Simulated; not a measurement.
# Preparing GaN (P6_3mc) as a host crystal

Aim: the runs on the perfect crystal GaN (P6_3mc) that a defect calculation needs first.

Program: an electronic-structure code. Level of theory: plane-wave PAW DFT, r2SCAN; single point of the host's primitive cell on a dense mesh; PAW set soft_1, in the first sound run; inputs show where later runs differ. Results are calculated unless marked as measured.

## 1. The structure

It takes space group P6_3mc (No. 186, hexagonal). The conventional cell has a = 3.231 Å, b = 3.231 Å, c = 5.262 Å, α = 90.00°, β = 90.00°, γ = 120.00°. Nearest to Ga lie 4 N at 1.97 to 1.98 Å. Nearest to N lie 4 Ga at 1.97 to 1.98 Å. Farther neighbours and most contacts between anions are not listed.

## 2. Primitive cell on a dense mesh

A dense mesh gives the host's converged energy, against which the supercell's sampling is tested.

dense/input.yaml

```yaml
crystal:
  lattice:
    - [3.2310216329, 0.0, 0.0]
    - [-1.6155108165, 2.7981468143, 0.0]
    - [0.0, 0.0, 5.2615890888]
  atoms:
    - { symbol: Ga, position: [0.6666666667, 0.3333333333, 0.4991062361] }
    - { symbol: Ga, position: [0.3333333333, 0.6666666667, 0.9991062361] }
    - { symbol: "N", position: [0.6666666667, 0.3333333333, 0.8758937639] }
    - { symbol: "N", position: [0.3333333333, 0.6666666667, 0.3758937639] }
basis:
  ecutwfc: 500
  xc_grid: 2
hamiltonian:
  xc: r2scan
  pseudopotentials: { kind: paw, paw: { folder: soft_1 } }
kpoints:
  mp_grid: { grid: [10, 10, 5] }
scf:
  occupations: { method: fermi_dirac, width: 0.01 }
  max_iter: 80
```

The run is started by

```
$ dft run input.yaml --threads 8 --pin off --max-ram 15073MiB --backend cpu --events-out ev --progress --plain --runs-dir out
```

Numbers of over 12 decimals in the logs are rounded to 6 here.

The program printed:

```text
Engine: dft, aarch64-unknown-linux-gnu
Pseudopotentials: kind: paw
Pseudopotential: Ga, paw, valence charge 13, recommended cutoff 500 eV (meta_gga), soft_1/Ga.paw
Pseudopotential: N, paw, valence charge 5, recommended cutoff 500 eV (meta_gga), soft_1/N.paw
Functional definition: r2SCAN
  parameter k0 = 0.174
  parameter k1 = 0.065
  parameter a1 = 4.9479
  exchange = r2scan_x(k0 = k0, k1 = k1, a1 = a1)
  correlation = r2scan_c
Crystal: 4 atoms, lattice volume = 47.569 Å³
Basis set: ecut = 500 eV, 1189 PW (Γ), exchange–correlation on 48×48×80 points (8 copies of the dense FFT grid, shifted against one another)
Bands: 22, of which v1, the nominal top of the filled ones, is band 18 counted from 1 (17 counted from 0)
Symmetry: 12 space group operations
Space group: P63mc (ITA 186), of the structure as read, at distance tolerance 3.6e-5 Å
k-points: 42 of 500 (time reversal used)
Non-local potential: Ga, projectors of the file, l = 0: 2, l = 1: 2, l = 2: 3, l = 3: 1
Non-local potential: N, projectors of the file, l = 0: 2, l = 1: 2, l = 2: 1
PAW form: soft (Blöchl's): semilocal exchange-correlation on the pseudo side does not see the compensation charge
PAW frozen core: Ga, regenerated for the run's functional (the file was generated under x = pbe(κ = 0.804, μ = 0.219515), c = pbe(β = 0.066725))
PAW frozen core: N, regenerated for the run's functional (the file was generated under x = pbe(κ = 0.804, μ = 0.219515), c = pbe(β = 0.066725))
PAW one-centre angular grid: Ga, 590 points (default); XC on 160 Gauss nodes
PAW one-centre angular grid: N, 302 points (default); XC on 160 Gauss nodes
Initial density: superposition of atomic densities (chi_scale 0.1, normalization cell, long waves kept (reshape's long-wave potential 0.00 eV rms))
Initial wavefunctions: pseudopotential atomic-orbital guess
Functional: x = r2scan, c = r2scan; τ floored in thin density (d = 2e-4 eV/Å³)
SCF iter   1: F=—  HF=-8353.619263 eV  |F-HF|=—  |Δ(HF+E_count)|=         —  Δρ=1.11e-1  dr2=4.64e0  dr2_τ=5.10e-1  ethr=3.10e-3  ⟨swp⟩=4.5  Hψ=3682  notcnv=0
preconditioner: auto → Resta (q_TF=auto, 2.604 Å⁻¹)  ε∞=4.4  [insulator: Δε(μ)=2.569 eV  Ē_g=17.571 eV  σ=0.010 eV  W_gap=1.00  n_scr=22 (ndim 8)  ℏωp=32.3 eV  f_vac=0.000  D(μ)=0.00/eV (n_scr^D=0)  ε∞_Penn≈4.4]
SCF iter   2: F=—  HF=-8352.662999 eV  |F-HF|=—  |Δ(HF+E_count)|=   9.56e-1  Δρ=5.03e-2  dr2=6.53e-1  dr2_τ=7.08e-2  ethr=3.10e-3  ⟨swp⟩=2.1  Hψ=2190  notcnv=0
SCF iter   3: F=—  HF=-8352.731645 eV  |F-HF|=—  |Δ(HF+E_count)|=   6.86e-2  Δρ=1.74e-2  dr2=1.13e-1  dr2_τ=8.17e-3  ethr=1.81e-3  ⟨swp⟩=2.0  Hψ=1092  notcnv=0
SCF iter   4: F=—  HF=-8352.724892 eV  |F-HF|=—  |Δ(HF+E_count)|=   6.75e-3  Δρ=3.42e-3  dr2=3.95e-3  dr2_τ=2.06e-4  ethr=3.13e-4  ⟨swp⟩=2.7  Hψ=1670  notcnv=0
SCF iter   5: F=—  HF=-8352.728175 eV  |F-HF|=—  |Δ(HF+E_count)|=   3.28e-3  Δρ=2.11e-3  dr2=1.37e-3  dr2_τ=4.57e-5  ethr=1.10e-5  ⟨swp⟩=2.5  Hψ=1862  notcnv=0
SCF iter   6: F=—  HF=-8352.726852 eV  |F-HF|=—  |Δ(HF+E_count)|=   1.32e-3  Δρ=3.70e-4  dr2=7.32e-5  dr2_τ=2.54e-6  ethr=3.82e-6  ⟨swp⟩=2.0  Hψ=1841  notcnv=0
SCF iter   7: F=—  HF=-8352.726883 eV  |F-HF|=—  |Δ(HF+E_count)|=   3.13e-5  Δρ=1.32e-4  dr2=9.28e-6  dr2_τ=3.69e-7  ethr=2.03e-7  ⟨swp⟩=2.0  Hψ=1682  notcnv=0
SCF iter   8: F=—  HF=-8352.726883 eV  |F-HF|=—  |Δ(HF+E_count)|=   5.81e-8  Δρ=2.23e-5  dr2=2.29e-7  dr2_τ=3.63e-9  ethr=2.58e-8  ⟨swp⟩=2.2  Hψ=1651  notcnv=0
SCF iter   9: F=-8352.726883 eV  HF=-8352.726883 eV  |F-HF|=6.95e-10  |Δ(HF+E_count)|=   8.22e-8  Δρ=5.01e-6  dr2=1.07e-8  dr2_τ=1.84e-10  ethr=2.78e-10  ⟨swp⟩=2.7  Hψ=1990  notcnv=0
SCF 1 converged in 9 iterations: F = -8352.726883 eV  dr2 = 1.07e-8
  greatest PAW one-centre occupation: 0.994 electrons in one spin orbital (limit 2), on the Ga atom at site 0 (counted from 0), in its partial waves of l = 2
SCF converged after 9 iterations
Free energy (F): -8352.726883 eV
Harris-Foulkes:  -8352.726883 eV  (|F-HF|=6.95e-10)
Internal energy: -8352.726883 eV  (E = F + TS)
E sigma→0 (E₀):  -8352.726883 eV
Fermi energy:    9.830842 eV
--- Per-component energies (eV) ---
  E_band       = -51.367539
  E_kinetic    = 477.429935
  E_local      = -2901.512635  (includes V_loc(G=0)·N_el)
  E_nonlocal   = -106.214493
  E_hartree    = 1823.185699
  E_xc         = -230.374293
  E_vxc        = -278.196033  (∫ρ·V_xc dr)
  E_paw        = -4282.833807  (= ΣΔE_a)
  E_vpaw       = -904.450780  (= ΣTr[D̂ρ^β])
  E_aug_tail   = 0.000024  (compensation charges beyond the density's cutoff)
  E_vtau       = 15.202982  (kinetic-family band-sum trace: ∫τ·v_τ [+ j·A + Jᵃ·Aᵃ] dr)
  E_ewald      = -3131.042052
  E_core_change = -1.365260  (= ΣΔE_core)
  E_smearing   = -0.000000  (= −TS)
  E_closure    = 0.000000  (closes the sum)
  Σ components = -8352.726883   (vs F -8352.726883, Δ=0.00e0)
```

Wall time 1.6 s (8 threads of Arm Neoverse V1, shared host); peak memory 0.45 GiB; 11 s of CPU time.

Reading the cycles: dr2 is the Hartree energy of the density residual (eV), the measure of convergence; HF is the Harris–Foulkes estimate of the energy, which meets the free energy F at convergence.

## 3. Self-consistent run

This step: plane-wave PAW DFT, r2SCAN; single point of the defect-free supercell, a test of its k-points; PAW set soft_1.

System of this step: GaN (P6_3mc). The cell holds 72 atoms: 36 Ga and 36 N. Cell: a = 9.693 Å, b = 9.693 Å, c = 10.523 Å, α = 90.0°, β = 90.0°, γ = 120.0°.

pristine.sampling/input.yaml

```yaml
crystal:
  lattice:
    - [9.6930648988, 0.0, 0.0]
    - [-4.8465324494, 8.3944404429, 0.0]
    - [0.0, 0.0, 10.5231781777]
  atoms:
    - { symbol: Ga, position: [0.2222222222, 0.1111111111, 0.249553118] }
    - { symbol: Ga, position: [0.1111111111, 0.2222222222, 0.499553118] }
    - { symbol: "N", position: [0.2222222222, 0.1111111111, 0.437946882] }
    - { symbol: "N", position: [0.1111111111, 0.2222222222, 0.187946882] }
    - { symbol: Ga, position: [0.2222222222, 0.1111111111, 0.749553118] }
    - { symbol: Ga, position: [0.1111111111, 0.2222222222, 0.999553118] }
    - { symbol: "N", position: [0.2222222222, 0.1111111111, 0.937946882] }
    - { symbol: "N", position: [0.1111111111, 0.2222222222, 0.687946882] }
    - { symbol: Ga, position: [0.2222222222, 0.4444444444, 0.249553118] }
    - { symbol: Ga, position: [0.1111111111, 0.5555555556, 0.499553118] }
    - { symbol: "N", position: [0.2222222222, 0.4444444444, 0.437946882] }
    - { symbol: "N", position: [0.1111111111, 0.5555555556, 0.187946882] }
    - { symbol: Ga, position: [0.2222222222, 0.4444444444, 0.749553118] }
    - { symbol: Ga, position: [0.1111111111, 0.5555555556, 0.999553118] }
    - { symbol: "N", position: [0.2222222222, 0.4444444444, 0.937946882] }
    - { symbol: "N", position: [0.1111111111, 0.5555555556, 0.687946882] }
    - { symbol: Ga, position: [0.2222222222, 0.7777777778, 0.249553118] }
    - { symbol: Ga, position: [0.1111111111, 0.8888888889, 0.499553118] }
    - { symbol: "N", position: [0.2222222222, 0.7777777778, 0.437946882] }
    - { symbol: "N", position: [0.1111111111, 0.8888888889, 0.187946882] }
    - { symbol: Ga, position: [0.2222222222, 0.7777777778, 0.749553118] }
    - { symbol: Ga, position: [0.1111111111, 0.8888888889, 0.999553118] }
    - { symbol: "N", position: [0.2222222222, 0.7777777778, 0.937946882] }
    - { symbol: "N", position: [0.1111111111, 0.8888888889, 0.687946882] }
    - { symbol: Ga, position: [0.5555555556, 0.1111111111, 0.249553118] }
    - { symbol: Ga, position: [0.4444444444, 0.2222222222, 0.499553118] }
    - { symbol: "N", position: [0.5555555556, 0.1111111111, 0.437946882] }
    - { symbol: "N", position: [0.4444444444, 0.2222222222, 0.187946882] }
    - { symbol: Ga, position: [0.5555555556, 0.1111111111, 0.749553118] }
    - { symbol: Ga, position: [0.4444444444, 0.2222222222, 0.999553118] }
    - { symbol: "N", position: [0.5555555556, 0.1111111111, 0.937946882] }
    - { symbol: "N", position: [0.4444444444, 0.2222222222, 0.687946882] }
    - { symbol: Ga, position: [0.5555555556, 0.4444444444, 0.249553118] }
    - { symbol: Ga, position: [0.4444444444, 0.5555555556, 0.499553118] }
    - { symbol: "N", position: [0.5555555556, 0.4444444444, 0.437946882] }
    - { symbol: "N", position: [0.4444444444, 0.5555555556, 0.187946882] }
    - { symbol: Ga, position: [0.5555555556, 0.4444444444, 0.749553118] }
    - { symbol: Ga, position: [0.4444444444, 0.5555555556, 0.999553118] }
    - { symbol: "N", position: [0.5555555556, 0.4444444444, 0.937946882] }
    - { symbol: "N", position: [0.4444444444, 0.5555555556, 0.687946882] }
    - { symbol: Ga, position: [0.5555555556, 0.7777777778, 0.249553118] }
    - { symbol: Ga, position: [0.4444444444, 0.8888888889, 0.499553118] }
    - { symbol: "N", position: [0.5555555556, 0.7777777778, 0.437946882] }
    - { symbol: "N", position: [0.4444444444, 0.8888888889, 0.187946882] }
    - { symbol: Ga, position: [0.5555555556, 0.7777777778, 0.749553118] }
    - { symbol: Ga, position: [0.4444444444, 0.8888888889, 0.999553118] }
    - { symbol: "N", position: [0.5555555556, 0.7777777778, 0.937946882] }
    - { symbol: "N", position: [0.4444444444, 0.8888888889, 0.687946882] }
    - { symbol: Ga, position: [0.8888888889, 0.1111111111, 0.249553118] }
    - { symbol: Ga, position: [0.7777777778, 0.2222222222, 0.499553118] }
    - { symbol: "N", position: [0.8888888889, 0.1111111111, 0.437946882] }
    - { symbol: "N", position: [0.7777777778, 0.2222222222, 0.187946882] }
    - { symbol: Ga, position: [0.8888888889, 0.1111111111, 0.749553118] }
    - { symbol: Ga, position: [0.7777777778, 0.2222222222, 0.999553118] }
    - { symbol: "N", position: [0.8888888889, 0.1111111111, 0.937946882] }
    - { symbol: "N", position: [0.7777777778, 0.2222222222, 0.687946882] }
    - { symbol: Ga, position: [0.8888888889, 0.4444444444, 0.249553118] }
    - { symbol: Ga, position: [0.7777777778, 0.5555555556, 0.499553118] }
    - { symbol: "N", position: [0.8888888889, 0.4444444444, 0.437946882] }
    - { symbol: "N", position: [0.7777777778, 0.5555555556, 0.187946882] }
    - { symbol: Ga, position: [0.8888888889, 0.4444444444, 0.749553118] }
    - { symbol: Ga, position: [0.7777777778, 0.5555555556, 0.999553118] }
    - { symbol: "N", position: [0.8888888889, 0.4444444444, 0.937946882] }
    - { symbol: "N", position: [0.7777777778, 0.5555555556, 0.687946882] }
    - { symbol: Ga, position: [0.8888888889, 0.7777777778, 0.249553118] }
    - { symbol: Ga, position: [0.7777777778, 0.8888888889, 0.499553118] }
    - { symbol: "N", position: [0.8888888889, 0.7777777778, 0.437946882] }
    - { symbol: "N", position: [0.7777777778, 0.8888888889, 0.187946882] }
    - { symbol: Ga, position: [0.8888888889, 0.7777777778, 0.749553118] }
    - { symbol: Ga, position: [0.7777777778, 0.8888888889, 0.999553118] }
    - { symbol: "N", position: [0.8888888889, 0.7777777778, 0.937946882] }
    - { symbol: "N", position: [0.7777777778, 0.8888888889, 0.687946882] }
basis:
  ecutwfc: 500
  xc_grid: 2
hamiltonian:
  xc: r2scan
  pseudopotentials: { kind: paw, paw: { folder: soft_1 } }
kpoints:
  mp_grid: { grid: [1, 1, 1], shift: [0.25, 0.25, 0.25] }
scf:
  occupations: { method: fermi_dirac, width: 0.01 }
  max_iter: 80
```

The program printed:

```text
[...]
Crystal: 72 atoms, lattice volume = 856.248 Å³
Basis set: ecut = 500 eV, 21801 PW (Γ), exchange–correlation on 144×144×160 points (8 copies of the dense FFT grid, shifted against one another)
Bands: 396, of which v1, the nominal top of the filled ones, is band 324 counted from 1 (323 counted from 0)
Symmetry: 36 space group operations
k-points: 1
[...]
SCF iter   1: F=—  HF=-150366.284469 eV  |F-HF|=—  |Δ(HF+E_count)|=         —  Δρ=1.10e-1  dr2=8.18e1  dr2_τ=8.98e0  ethr=3.10e-3  ⟨swp⟩=6.0  Hψ=1354  notcnv=0
[...]
SCF iter   3: F=—  HF=-150350.765012 eV  |F-HF|=—  |Δ(HF+E_count)|=    1.20e0  Δρ=1.72e-2  dr2=1.96e0  dr2_τ=1.43e-1  ethr=1.78e-3  ⟨swp⟩=2.0  Hψ=340  notcnv=0  defer=43
automatic band count: iteration 3 solves 375 bands in place of 396: the levels show a gap, and the empty bands left out lie too high to hold charge; the band table lists the bands solved (type scf.n_extra_bands for more)
SCF iter   4: F=—  HF=-150350.645591 eV  |F-HF|=—  |Δ(HF+E_count)|=   1.19e-1  Δρ=3.32e-3  dr2=6.68e-2  dr2_τ=3.06e-3  ethr=3.03e-4  ⟨swp⟩=2.0  Hψ=448  notcnv=0  defer=43
[...]
SCF iter   9: F=-150350.683969 eV  HF=-150350.683969 eV  |F-HF|=3.41e-8  |Δ(HF+E_count)|=   1.64e-6  Δρ=4.65e-6  dr2=1.65e-7  dr2_τ=2.62e-9  ethr=1.32e-10  ⟨swp⟩=3.0  Hψ=890  notcnv=0
SCF 1 converged in 9 iterations: F = -150350.683969 eV  dr2 = 1.65e-7
[...]
SCF converged after 9 iterations
Free energy (F): -150350.683969 eV
[...]
Internal energy: -150350.683969 eV  (E = F + TS)
E sigma→0 (E₀):  -150350.683969 eV
Fermi energy:    10.430450 eV
[...]
```

It took 15 s on 8 threads; peak memory 2.5 GiB; 1.9 min of CPU time.

Numbers from this step:

| Quantity | Value |
| --- | --- |
| energy over dense mesh | -0.02222 eV/atom |

(Continued in part 2 of 3.)

[Logs are printed without paths, hosts, clocks, repeated set-up lines and the standing remarks that a program may print on its own settings, such as how far it seeks lower states.]

[Hosts, paths, dates, database ids (printed as entryN), source tags and the programs' standing remarks are cut or masked in the printed files.]

[Runs of the host that timed out are not shown.]

[For some hosts the program warned that the k-mesh of the response run may be too coarse for force constants and the static dielectric constant; such warnings are not always shown.]

[The program warned that the k-mesh of a response run behind this text may be too coarse: force constants, and the static dielectric constant and all else formed from them, are not shown converged.]
